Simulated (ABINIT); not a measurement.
Related calculations, starting from MgO (P6_3mc).

```
Mg O
1.0
     3.30779    0.00000    0.00000
    -1.65389    2.86463    0.00000
     0.00000    0.00000    4.98288
Mg O
2 2
Direct
  0.33333 0.66667 0.00216
  0.66667 0.33333 0.50216
  0.33333 0.66667 0.40244
  0.66667 0.33333 0.90244
```

The cell and positions are those that the Materials Project relaxed with its own functionals (PBE, PBE+U or r2SCAN), kept fixed. This is not the form that MgO usually takes at ambient conditions.

G0W0 on LDA (3×3×4 mesh, Godby-Needs plasmon pole), bands and screening cutoff raised together. Program: ABINIT 10.8.3.

```
                             run  1000 / bands  G0W0 gap (eV)
606 bands, screening to 390.5 eV          1.65          5.779
414 bands, screening to 300.4 eV         2.415          5.739
274 bands, screening to 225.3 eV          3.65          5.673
123 bands, screening to 125.2 eV          8.13          5.476
```

Fit the values against 1000 / bands by a straight line and predict the withheld run, 186 bands, screening to 170.3 eV (1000 / bands = 5.376). How good is the prediction?

Least squares: the means are x = 3.961 and y = 5.667 eV; Σ(x − x̄)(y − ȳ) = -1.168 and Σ(x − x̄)² = 25.21, so the slope is -0.04635.

G0W0: 5.850 −0.0463 x eV, with an r.m.s. residual of 0.005 eV. It predicts 5.601 eV; the run gave 5.599 eV, a miss of −0.002 eV, 1 % of the range of the series. The prediction is good.

The intercept estimates the gap at the basis limit on this mesh.

Limits: not at the basis limit; coarse k mesh.

Wall times in the study that this comes from, which may hold more runs than are used here (ABINIT, LDA, MgO, 4 atoms, cutoff 38 Ha), all on 4 MPI ranks of Arm Neoverse V1, shared host:

| run | k-mesh | bands | screening cutoff | frequencies | wall time |
| --- | --- | --- | --- | --- | --- |
| SCF | 6×6×4 | – | – | – | 18 s |
| states at fixed density | 3×3×4 | 881 | – | – | 1.9 min |
| screening | 3×3×4 | 123 | 4.6 Ha | plasmon pole | 32 s |
| G0W0 self-energy | 3×3×4 | 123 | 4.6 Ha | plasmon pole | 6 s |
| screening | 3×3×4 | 186 | 6.3 Ha | plasmon pole | 63 s |
| G0W0 self-energy | 3×3×4 | 186 | 6.3 Ha | plasmon pole | 17 s |
| screening | 3×3×4 | 274 | 8.3 Ha | plasmon pole | 2 min |
| G0W0 self-energy | 3×3×4 | 274 | 8.3 Ha | plasmon pole | 46 s |
| screening | 3×3×4 | 414 | 11 Ha | plasmon pole | 6.5 min |
| G0W0 self-energy | 3×3×4 | 414 | 11 Ha | plasmon pole | 2.7 min |
| screening | 3×3×4 | 606 | 14.3 Ha | plasmon pole | 16 min |
| G0W0 self-energy | 3×3×4 | 606 | 14.3 Ha | plasmon pole | 8.3 min |

Each time is that of one step. Some steps read the files of earlier runs, which need not all be listed here.

[Paths, hosts, dates, memory and timing lines, banners, echoed tables and standing remarks are left out of the program output.]

[Logs are printed without paths, hosts, clocks, repeated set-up lines and the standing remarks that a program may print on its own settings, such as how far it seeks lower states.]

[Runs of the session that timed out or met a known fault of the program may be left out.]

[Hosts, paths, dates, database ids (printed as entryN), source tags and the programs' standing remarks are cut or masked in the printed files.]

[G0W0 gaps are taken among the corrected bands and points alone; a level outside them can change the order at an edge.]

[Where the unnamed code stands beside ABINIT at settings called matched, ABINIT's density can come from a denser mesh and the files from another edition; pairs whose starting gaps differed by over 0.03 eV were left out, so agreement reads better than it is.]
